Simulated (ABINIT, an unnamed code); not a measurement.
# LiF (Griceite): Raman and infrared activity, part 2 of 2

Which lines does LiF (Griceite) show in Raman and infrared spectra?

ABINIT 10.8.3; DFT LDA, scalar-relativistic, plane waves, PseudoDojo norm-conserving pseudopotentials.

So far. Step 3 (Self-consistent run for the response): The cell stands at -4.4 GPa: the relaxation ran with a smoothed and higher cutoff and on another k mesh. A stress of this size shows a cutoff too low for these files. Step 5 (Zone-centre response): The acoustic modes at Γ come out as far as 3.4 cm⁻¹ from zero, where they should vanish, a small numerical error; the Born charges miss their sum rule by 0.0012 e, which is good. The relaxed cell has a = 3.905 Å (conventional setting).

## Step 6: Zone-centre analysis

anaddb reads the merged derivatives, imposes the acoustic sum rule and charge neutrality, and adds the LO-TO term along chosen directions.

The input, anaddb.abi:

```
ddb_filepath "gamma_DDB"
output_file "anaddb.abo"
outdata_prefix "anaddb"
asr 1
chneut 1
enunit 2
eivec 1
nph1l 1
qph1l 0.0 0.0 0.0 1.0
dieflag 1
nph2l 3
qph2l 
    1.0 0.0 0.0 0.0
    0.0 0.0 1.0 0.0
    1.0 1.0 1.0 0.0
nlflag 1
ramansr 1
alphon 1
prtmbm 1
```

The input, mrgddb.in:

```
gamma_DDB
merged
3
dfpt_gammao_DS2_DDB
dfpt_gammao_DS3_DDB
gso_DDB
```

The run is started by

```bash
mrgddb < mrgddb.in > mrgddb.log
OMP_NUM_THREADS=1 anaddb anaddb.abi > anaddb.log
```

anaddb.abo, the main output file:

```text
[banners, grids, parts of the stress and lines that vanish by symmetry left out]
-outvars_anaddb: echo values of input variables ----------------------

 Flags :
[...]
Dielectric Tensor and Effective Charges
[...]
Effective charge tensors after
[...]
1          1       -0.000000000       -0.000000000       -0.000000000
[...]
1          2       -0.000000000       -0.000000000       -0.000000000
[...]
1          3       -0.000000000       -0.000000000       -0.000000000
[...]
2          1       -0.000000000       -0.000000000       -0.000000000
[...]
2          2       -0.000000000       -0.000000000       -0.000000000
[...]
2          3       -0.000000000       -0.000000000       -0.000000000
[...]
Phonon wavevector (reduced coordinates) :  0.00000  0.00000  0.00000
 Phonon energies in Hartree :
[...]
Phonon energies in meV     :
-  0.000000E+00  0.000000E+00  0.000000E+00  4.225846E+01  4.225846E+01
-  4.225846E+01
 Phonon frequencies in cm-1    :
-  0.000000E+00  0.000000E+00  0.000000E+00  3.408375E+02  3.408375E+02
-  3.408375E+02
 Phonon frequencies in Thz     :
-  0.000000E+00  0.000000E+00  0.000000E+00  1.021805E+01  1.021805E+01
-  1.021805E+01
 Phonon energies in Kelvin  :
-  0.000000E+00  0.000000E+00  0.000000E+00  4.903891E+02  4.903891E+02
-  4.903891E+02
[...]
-  1  0.00000000E+00  0.00000000E+00  4.59875406E-03
-     0.00000000E+00  0.00000000E+00  0.00000000E+00
-  2  0.00000000E+00  0.00000000E+00  4.59875080E-03
-     0.00000000E+00  0.00000000E+00  0.00000000E+00
[...]
-  1  0.00000000E+00 -4.59875406E-03  0.00000000E+00
-     0.00000000E+00  0.00000000E+00  0.00000000E+00
-  2  0.00000000E+00 -4.59875080E-03  0.00000000E+00
-     0.00000000E+00  0.00000000E+00  0.00000000E+00
[...]
-  1  4.59875406E-03  0.00000000E+00  0.00000000E+00
-     0.00000000E+00  0.00000000E+00  0.00000000E+00
-  2  4.59875080E-03  0.00000000E+00  0.00000000E+00
-     0.00000000E+00  0.00000000E+00  0.00000000E+00
[...]
-  1  0.00000000E+00  0.00000000E+00  7.60829608E-03
-     0.00000000E+00  0.00000000E+00  0.00000000E+00
-  2  0.00000000E+00  0.00000000E+00 -2.77966627E-03
-     0.00000000E+00  0.00000000E+00  0.00000000E+00
[...]
-  1  8.53598489E-07  7.60829603E-03  0.00000000E+00
-     0.00000000E+00  0.00000000E+00  0.00000000E+00
-  2 -3.11859436E-07 -2.77966625E-03  0.00000000E+00
-     0.00000000E+00  0.00000000E+00  0.00000000E+00
[...]
-  1  7.60829603E-03 -8.53598489E-07  0.00000000E+00
-     0.00000000E+00  0.00000000E+00  0.00000000E+00
-  2 -2.77966625E-03  3.11859436E-07  0.00000000E+00
-     0.00000000E+00  0.00000000E+00  0.00000000E+00
[...]
-     1          0.000000     0.000000     0.000001     0.000001
-     2         -0.000000    -0.000001    -0.000000     0.000001
-     3          0.000001     0.000000     0.000000     0.000001
-     4         -0.000000    -0.000000     1.335680     1.335680
-     5         -0.000000     1.335680    -0.000000     1.335680
-     6          1.335680     0.000000     0.000000     1.335680
[...]
-   1     Real    0.0000E+00  0.0000E+00  0.0000E+00  0.0000E+00  0.0000E+00  0.0000E+00  0.0000E+00
[...]
-   2     Real    0.0000E+00  0.0000E+00  0.0000E+00  0.0000E+00  0.0000E+00  0.0000E+00  0.0000E+00
[...]
-   3     Real    0.0000E+00  0.0000E+00  0.0000E+00  0.0000E+00  0.0000E+00  0.0000E+00  0.0000E+00
[...]
-   4     Real    0.0000E+00  0.0000E+00  1.1706E-04  0.0000E+00  0.0000E+00  0.0000E+00  1.1706E-04
[...]
-   5     Real    0.0000E+00  1.1706E-04  0.0000E+00  0.0000E+00  0.0000E+00  0.0000E+00  1.1706E-04
[...]
-   6     Real    1.1706E-04  0.0000E+00  0.0000E+00  0.0000E+00  0.0000E+00  0.0000E+00  1.1706E-04
[...]
-         0.000000000       0.000000000       0.000000000
-         0.000000000       0.000000000       0.000000000
[...]
Phonon at Gamma, with non-analyticity in the
[...]
Phonon energies in Hartree :
[...]
Phonon energies in meV     :
-  0.000000E+00  0.000000E+00  0.000000E+00  4.225846E+01  4.225846E+01
-  8.314721E+01
 Phonon frequencies in cm-1    :
-  0.000000E+00  0.000000E+00  0.000000E+00  3.408375E+02  3.408375E+02
-  6.706275E+02
 Phonon frequencies in Thz     :
-  0.000000E+00  0.000000E+00  0.000000E+00  1.021805E+01  1.021805E+01
-  2.010491E+01
 Phonon energies in Kelvin  :
-  0.000000E+00  0.000000E+00  0.000000E+00  4.903891E+02  4.903891E+02
-  9.648833E+02
[...]
-  1  0.00000000E+00  0.00000000E+00 -4.59875406E-03
[...]
-  2  0.00000000E+00  0.00000000E+00 -4.59875080E-03
[...]
Phonon at Gamma, with non-analyticity in the
[...]
Phonon energies in Hartree :
[...]
Phonon energies in meV     :
-  0.000000E+00  0.000000E+00  0.000000E+00  4.225846E+01  4.225846E+01
-  8.314721E+01
 Phonon frequencies in cm-1    :
-  0.000000E+00  0.000000E+00  0.000000E+00  3.408375E+02  3.408375E+02
-  6.706275E+02
 Phonon frequencies in Thz     :
-  0.000000E+00  0.000000E+00  0.000000E+00  1.021805E+01  1.021805E+01
-  2.010491E+01
 Phonon energies in Kelvin  :
-  0.000000E+00  0.000000E+00  0.000000E+00  4.903891E+02  4.903891E+02
-  9.648833E+02
[...]
Phonon at Gamma, with non-analyticity in the
[...]
Phonon energies in Hartree :
[...]
Phonon energies in meV     :
-  0.000000E+00  0.000000E+00  0.000000E+00  4.225846E+01  4.225846E+01
-  8.314721E+01
 Phonon frequencies in cm-1    :
-  0.000000E+00  0.000000E+00  0.000000E+00  3.408375E+02  3.408375E+02
-  6.706275E+02
 Phonon frequencies in Thz     :
-  0.000000E+00  0.000000E+00  0.000000E+00  1.021805E+01  1.021805E+01
-  2.010491E+01
 Phonon energies in Kelvin  :
-  0.000000E+00  0.000000E+00  0.000000E+00  4.903891E+02  4.903891E+02
-  9.648833E+02
[...]
-  1  5.08287021E-05 -4.59614168E-03 -1.46394655E-04
[...]
-  2  5.08278439E-05 -4.59613924E-03 -1.46395374E-04
[...]
-  1  4.59833521E-03  4.96686387E-05  3.71438906E-05
[...]
-  2  4.59833277E-03  4.96694246E-05  3.71446853E-05
[...]
-  1  1.22885784E-03  4.65913874E-03 -5.88799658E-03
[...]
-  2 -4.48959222E-04 -1.70220121E-03  2.15116043E-03
[...]
-  1  6.08939142E-03 -4.10891782E-03 -1.98047360E-03
[...]
-  2 -2.22473938E-03  1.50117978E-03  7.23559600E-04
[...]
-         0.000000000       0.000000000       0.000000000
-         0.000000000       0.000000000       0.000000000
[...]
-         0.000000000       0.000000000       0.000000000
-         0.000000000       0.000000000       0.000000000
-         0.000000000       0.000000000       0.000000000
[...]
-         0.000000000       0.000000000       0.000000000
-         0.000000000       0.000000000       0.000000000
-         0.000000000       0.000000000       0.000000000
[...]
Direction                     Dielectric constant
[...]
0.00000   0.00000   1.00000      8.18429096
   1.00000   1.00000   1.00000      8.18429096
-
```

This step gave:

| Property | Result |
| --- | --- |
| mean static dielectric constant | 8.184 |
| highest mode moved by the LO-TO term | 670.6 cm⁻¹ |

No LO-TO term; unit eigenvectors of the mass-weighted matrix, from anaddb's displacements. The modes at Γ (shares of kinetic energy by element, %):

```tsv
mode	frequency (cm⁻¹)	symmetry	Li %	F %
1	0.0	acoustic	27	73
2	0.0	acoustic	27	73
3	0.0	acoustic	27	73
4	340.8	T1u	73	27
5	340.8	T1u	73	27
6	340.8	T1u	73	27
```

Displacements in mode 4 (340.8 cm⁻¹), the largest set to 1:
```
Li1  0.00  0.00  1.00
F2   0.00  0.00 -0.37
```

Trace of the oscillator strength, degenerate modes summed. Infrared lines, with heights relative to the strongest:

```tsv
position (cm⁻¹)	lines merged	IR intensity, relative
341	3	100
```

Static dielectric tensor (ions relaxed, fixed cell):

```
8.18 0.00 0.00
0.00 8.18 0.00
0.00 0.00 8.18
```

The rule moves no optical mode by more than 0.1 cm⁻¹.

## Step 7: The same in the unnamed code

The same cell, potentials and cutoff go through another code, on another k mesh. Its k mesh is centred on Γ.

This step: DFT LDA, scalar-relativistic, plane waves, PseudoDojo norm-conserving pseudopotentials (unnamed code).

The input, input.yaml:

```yaml
crystal:
  lattice:
    - [0.0, 1.9526049278, 1.9526049278]
    - [1.9526049278, 0.0, 1.9526049278]
    - [1.9526049278, 1.9526049278, 0.0]
  atoms:
    - { symbol: Li, position: [0.0, 0.0, 0.0] }
    - { symbol: F, position: [0.5, 0.5, 0.5] }
kpoints:
  mp_grid: { grid: [12, 12, 12] }
hamiltonian:
  xc: lda
  pseudopotentials: { kind: nc, accuracy: standard }
scf:
  occupations: { method: fixed }
output:
  eigenvalues: true
basis:
  ecutwfc: 925.187
phonons:
  method: dfpt
  dielectric: true
  rigid_motions: translations
  raman: true
```

The run is started by

```bash
dft run input.yaml --threads 2 --pin off --max-ram 4096MiB --backend cpu --events-out ev --progress --plain --runs-dir out
```

The program printed:

```text
Warning: basis.ecutwfc = 925.187 eV is below the records' recommended 1142.878222 eV, and the density's cutoff is lower with it unless basis.ecutrho_ratio is high enough to keep the records' density cutoff: compare with a run at a higher cutoff
Engine: dft, aarch64-unknown-linux-gnu
Pseudopotentials: kind: nc
Pseudopotential: Li, nc, valence charge 3, recommended cutoff 1006.821291 eV (normal), Li.nc.paw (PseudoDojo's, or run here from an input of PseudoDojo's; its table is named by hamiltonian.pseudopotentials.accuracy)
Pseudopotential: F, nc, valence charge 7, recommended cutoff 1142.878222 eV (normal), F.nc.paw (PseudoDojo's, or run here from an input of PseudoDojo's; its table is named by hamiltonian.pseudopotentials.accuracy)
Functional definition: SPW92
  exchange = slater_x
  correlation = pw_c
Crystal: 2 atoms, lattice volume = 14.889 Å³
Basis set: ecut = 925.187 eV, 941 PW (Γ), exchange–correlation on 60×60×60 points (8 copies of the dense FFT grid, shifted against one another)
Bands: 9, of which v1, the nominal top of the filled ones, is band 5 counted from 1 (4 counted from 0)
Symmetry: 48 space group operations
k-points: 163 of 1728 (irreducible under 8 space group operations, time reversal used)
Non-local potential: Li, projectors of the file, l = 0: 2, l = 1: 2
Non-local potential: F, projectors of the file, l = 0: 2, l = 1: 2, l = 2: 1
Initial density: superposition of atomic densities (chi_scale 0.1, normalization cell, long waves kept (reshape's long-wave potential 0.00 eV rms))
Initial wavefunctions: pseudopotential atomic-orbital guess
Functional: x = slater, c = lda
SCF iter   1: F=—  HF=-866.349561 eV  |F-HF|=—  |Δ(HF+E_count)|=         —  Δρ=7.57e-2  dr2=3.59e-1  ethr=3.10e-3  ⟨swp⟩=4.7  Hψ=9077  notcnv=0  defer=308
preconditioner: auto → none  [insulator: Δε(μ)=9.241 eV  Ē_g=22.727 eV  n_scr=0 (ndim 8)  ℏωp=27.2 eV  f_vac=0.000  ε∞_Penn≈2.4]
SCF iter   2: F=—  HF=-866.179445 eV  |F-HF|=—  |Δ(HF+E_count)|=   1.70e-1  Δρ=3.02e-2  dr2=6.66e-2  ethr=3.10e-3  ⟨swp⟩=2.0  Hψ=3101  notcnv=0  defer=322
SCF iter   3: F=—  HF=-866.152447 eV  |F-HF|=—  |Δ(HF+E_count)|=   2.70e-2  Δρ=1.36e-2  dr2=1.41e-2  ethr=6.66e-4  ⟨swp⟩=2.0  Hψ=2618  notcnv=0  defer=322
SCF iter   4: F=—  HF=-866.147756 eV  |F-HF|=—  |Δ(HF+E_count)|=   4.69e-3  Δρ=2.49e-3  dr2=1.52e-4  ethr=1.41e-4  ⟨swp⟩=2.7  Hψ=2358  notcnv=0  defer=322
SCF iter   5: F=—  HF=-866.147772 eV  |F-HF|=—  |Δ(HF+E_count)|=   1.56e-5  Δρ=9.84e-5  dr2=4.88e-7  ethr=1.52e-6  ⟨swp⟩=1.4  Hψ=1560  notcnv=0  defer=323
SCF iter   6: F=—  HF=-866.147775 eV  |F-HF|=—  |Δ(HF+E_count)|=   3.30e-6  Δρ=1.09e-5  dr2=5.13e-9  ethr=4.88e-9  ⟨swp⟩=2.7  Hψ=2251  notcnv=0  defer=138
SCF iter   7: F=-866.147775 eV  HF=-866.147775 eV  |F-HF|=8.53e-12  |Δ(HF+E_count)|=  2.90e-10  Δρ=9.70e-7  dr2=1.88e-11  ethr=1.00e-12  ⟨swp⟩=6.9  Hψ=9463  notcnv=0
SCF 1 converged in 7 iterations: F = -866.147775 eV  dr2 = 1.88e-11
NSCF: frozen V_eff on 1 k-points
DFPT response loops at Γ: preconditioner auto → none (the input reference at scf.mixing.eps_inf says where Resta's filter doesn't serve); β = 0.50; Broyden in place of MSR1
── the response to a field inside a basis, on 12×12×12 k-points: an SCF that follows is theirs, and a resumed run solves both again ──
Bands: 6, of which v1, the nominal top of the filled ones, is band 5 counted from 1 (4 counted from 0)
k-points: 182 of 1728 (irreducible under 12 space group operations)
Initial density: handed on by an earlier stage of this run
Initial wavefunctions: pseudopotential atomic-orbital guess (no wavefunctions were taken with the density)
Eigensolver: Dense (182 Hₖ)
SCF iter   1: F=—  HF=-866.171325 eV  |F-HF|=—  |Δ(HF+E_count)|=         —  Δρ=2.91e-3  dr2=1.16e-4  ethr=1.00e-1
preconditioner: auto → none  [insulator: Δε(μ)=9.813 eV  Ē_g=18.643 eV  n_scr=0 (ndim 8)  ℏωp=27.2 eV  f_vac=0.000  ε∞_Penn≈3.1]
SCF iter   2: F=—  HF=-866.171312 eV  |F-HF|=—  |Δ(HF+E_count)|=   1.31e-5  Δρ=1.39e-3  dr2=2.29e-5  ethr=1.16e-6
SCF iter   3: F=—  HF=-866.171312 eV  |F-HF|=—  |Δ(HF+E_count)|=   2.25e-7  Δρ=6.07e-4  dr2=3.73e-6  ethr=2.29e-7
SCF iter   4: F=—  HF=-866.171312 eV  |F-HF|=—  |Δ(HF+E_count)|=   3.73e-7  Δρ=2.63e-5  dr2=9.86e-9  ethr=3.73e-8
SCF iter   5: F=-866.171312 eV  HF=-866.171312 eV  |F-HF|=1.14e-13  |Δ(HF+E_count)|=   1.73e-9  Δρ=3.76e-7  dr2=3.40e-12  ethr=9.86e-11
SCF 1 converged in 5 iterations: F = -866.171312 eV  dr2 = 3.40e-12
DFPT response loops at Γ: mixed as the last ones told, above
DFPT response loops at Γ: mixed as the last ones told, above
DFPT response loops at Γ: mixed as the last ones told, above
SCF converged after 7 iterations
Free energy (F): -866.147775 eV
Harris-Foulkes:  -866.147775 eV  (|F-HF|=8.53e-12)
Internal energy: -866.147775 eV  (E = F + TS)
E sigma→0 (E₀):  -866.147775 eV
Fermi energy:    1.282310 eV
--- Per-component energies (eV) ---
  E_band       = -112.563736
  E_kinetic    = 583.210367
  E_local      = -698.298349  (includes V_loc(G=0)·N_el)
  E_nonlocal   = -196.963866
  E_hartree    = 213.201341
  E_xc         = -192.649949
  E_vxc        = -226.914526  (∫ρ·V_xc dr)
  E_ewald      = -574.647320
  E_smearing   = -0.000000  (= −TS)
  E_closure    = 0.000000  (closes the sum)
  Σ components = -866.147775   (vs F -866.147775, Δ=0.00e0)
--- Band table (eV; the first three rows and the last of 163) ---
  k-point 0: bands = ["-38.2325", "-18.4926", "1.2804", "1.2804", "1.2804", "11.0337", "26.0019", "26.0019", "26.0019"]
  k-point 1: bands = ["-38.2256", "-18.4615", "1.0536", "1.2618", "1.2618", "11.2322", "23.5705", "24.8720", "24.8720"]
  k-point 2: bands = ["-38.2069", "-18.3748", "0.4735", "1.2119", "1.2119", "11.6981", "21.2610", "23.5195", "23.5195"]
  k-point 162: bands = ["-38.1030", "-17.6607", "-1.1647", "-1.1647", "0.3851", "16.7132", "16.7132", "19.2270", "21.5140"]
--- Phonons (Γ-DFPT): 2 representative perturbations + reference, on 163 of 1728 k-points (Σ response iterations 7) ---
  k mesh reduced under 8 symmetry operations, with k and −k counted as one. Each operation leaves every solved perturbation unchanged. A smaller set is not considered because the run solves the response to a homogeneous field
  ASR residual: 1.748e-3 → 0.000e0 eV/Å²; symmetrization residual: 3.849e-7 eV/Å²
  ASR residual per site (eV/Å²): 2.35e-4 1.75e-3
  Γ frequencies (cm⁻¹): 0.00 0.00 0.00 340.90 340.90 340.90
  ε∞ (high-frequency dielectric tensor):
        2.113725    -0.000000    -0.000000
        0.000000     2.113725    -0.000000
        0.000000     0.000000     2.113725
  ε⁰ (static dielectric tensor: ions relaxed, cell fixed):
        8.185348     0.000000    -0.000000
        0.000000     8.185348    -0.000000
        0.000000    -0.000000     8.185348
  ε⁰ − ε∞ (ionic part):
        6.071623     0.000000    -0.000000
        0.000000     6.071623    -0.000000
       -0.000000    -0.000000     6.071623
  softest optical mode at Γ: 340.90 cm⁻¹; the repairs (sum rule, projections) moved no ω² at Γ by more than (5.01 cm⁻¹)²
  Born effective charges Z* (e; rows j = field, columns β = displacement):
    site 0:
         1.04176    0.00000    0.00000
        -0.00000    1.04176    0.00000
         0.00000    0.00000    1.04176
    site 1:
        -1.04176   -0.00000    0.00000
         0.00000   -1.04176   -0.00000
         0.00000   -0.00000   -1.04176
  Z* charge neutrality: 3.753e-5 e pre-enforcement
  k-mesh period / interband length: 33.1 Å / 0.79 Å = 42.09 at k = (0.0000, 0.0000, -0.5000), direct gap 11.189 eV — 14 or more, which is no proof of convergence
  Raman tensors (in the event stream and the table raman_tensors.tsv): an entry may err by 6.2e-5 Å², one of the second-order susceptibility by 9.3e-21 pm/V (basis, points and sum rule); their sum over the sites missed zero by 4.533e-22 Å² ahead of its enforcement
  optical modes at Γ without the LO–TO term, one row a degenerate level:
      ω (cm⁻¹)  modes    IR ((D/Å)²/amu)  static Raman (Å⁴/amu)  depolarisation
        340.90      3            14.7769                 0.0000               —
  optical modes at Γ + LO–TO along q̂ = [1.0000, 0.0000, 0.0000]:
      ω (cm⁻¹)  modes    IR ((D/Å)²/amu)  static Raman (Å⁴/amu)  depolarisation
        340.90      2             9.8513                 0.0000               —
        670.84      1             4.9256                 0.0000               —
  optical modes at Γ + LO–TO along q̂ = [0.0000, 1.0000, 0.0000]:
      ω (cm⁻¹)  modes    IR ((D/Å)²/amu)  static Raman (Å⁴/amu)  depolarisation
        340.90      2             9.8513                 0.0000               —
        670.84      1             4.9256                 0.0000               —
  optical modes at Γ + LO–TO along q̂ = [0.0000, 0.0000, 1.0000]:
      ω (cm⁻¹)  modes    IR ((D/Å)²/amu)  static Raman (Å⁴/amu)  depolarisation
        340.90      2             9.8513                 0.0000               —
        670.84      1             4.9256                 0.0000               —
```

Wall time 68 s (2 threads); peak memory 0.67 GiB.

Read from the output:

```
sum-rule residual before enforcement             : 0.001748 eV/Å²
miss of the charge sum rule                      : 3.75e-5 e
highest optical zone-centre mode (no LO-TO term) : 340.9 cm⁻¹
lowest optical zone-centre mode                  : 340.9 cm⁻¹
mean static dielectric constant                  : 8.185
highest mode moved by the LO-TO term             : 670.8 cm⁻¹
```

Transverse modes. Infrared lines, with heights relative to the strongest:

```tsv
position (cm⁻¹)	label	IR intensity ((D/Å)²/amu), degenerate modes summed, relative
341	T1u	100
```

## Step 8: The two compared: ABINIT PseudoDojo and the unnamed code, PseudoDojo

Numbers from this step:

| Item | Value |
| --- | --- |
| root-mean-square difference | 0.06 cm⁻¹ |
| largest difference | 0.06 cm⁻¹ |

Frequencies side by side, by row:

```tsv
q (reciprocal lattice)	mode	ABINIT PseudoDojo (cm⁻¹)	unnamed code, PseudoDojo (cm⁻¹)
0 0 0	1	0	0
0 0 0	2	0	0
0 0 0	3	0	0
0 0 0	4	340.8	340.9
0 0 0	5	340.8	340.9
0 0 0	6	340.8	340.9
```

The two runs side by side. Further quantities:

```tsv
quantity	ABINIT PseudoDojo	unnamed code, PseudoDojo
mean ε∞	2.114	2.114
largest Born charge in size (e; the first before, the second after the charge sum rule)	1.042	1.042
summed IR intensity ((D/Å)²/amu)	14.77	14.78
summed Raman activity (Å⁴/amu)	0	0
```

At the zone centre the largest difference (acoustic modes at Γ apart) is 0.02 % of the highest mode.

## Step 9: Results

- space group after relaxation: Fm-3m
- volume per atom: 7.44 Å³
- highest optical zone-centre mode (no LO-TO term): 340.8 cm⁻¹
- highest mode moved by the LO-TO term: 670.6 cm⁻¹
- mean high-frequency dielectric constant: 2.11
- largest Born charge in size (third of the trace): 1.04 e
- mean static dielectric constant: 8.18
- imaginary optical modes at the zone centre (no q mesh in this session): none
- largest difference from the unnamed code, PseudoDojo: 0.06 cm⁻¹

In words: No mode is Raman active in this structure; the strongest infrared line lies at 341 cm⁻¹. At the LDA level the optical modes of LiF (Griceite) at the zone centre (no LO-TO term) lie at 341 cm⁻¹. The base run prints -4.4 GPa, mostly the error of a finite basis; the relaxation, with a smoothed and higher cutoff, had brought the cell to rest. An error of this size shows a cutoff that is short for these files. Along the directions run, the highest mode that the macroscopic field moves lies at 671 cm⁻¹. Lattice motion raises the mean dielectric constant from 2.114 to 8.184. The Born charge of Li is 1.042 e against a formal charge of +1, close to the ionic value. The Lyddane-Sachs-Teller relation holds: (ωLO/ωTO)² is 3.87 and ε₀/ε∞ is 3.87. ABINIT PseudoDojo and the unnamed code, PseudoDojo agree to 0.06 cm⁻¹ (0.02 % of the highest mode compared) on all solved modes but the acoustic ones at Γ, without the LO-TO term. These are harmonic frequencies at zero temperature: anharmonic shifts and linewidths and thermal expansion are left out. The unnamed code warns that the cutoff lies 19 % under the one recommended for these files; agreement at one cutoff is not convergence.

[Host names and launcher messages were left out of these logs when they were recorded.]

[Logs are printed without paths, hosts, clocks, repeated set-up lines and the standing remarks that a program may print on its own settings, such as how far it seeks lower states.]

[Hosts, paths, dates, database ids (printed as entryN), source tags and the programs' standing remarks are cut or masked in the printed files.]
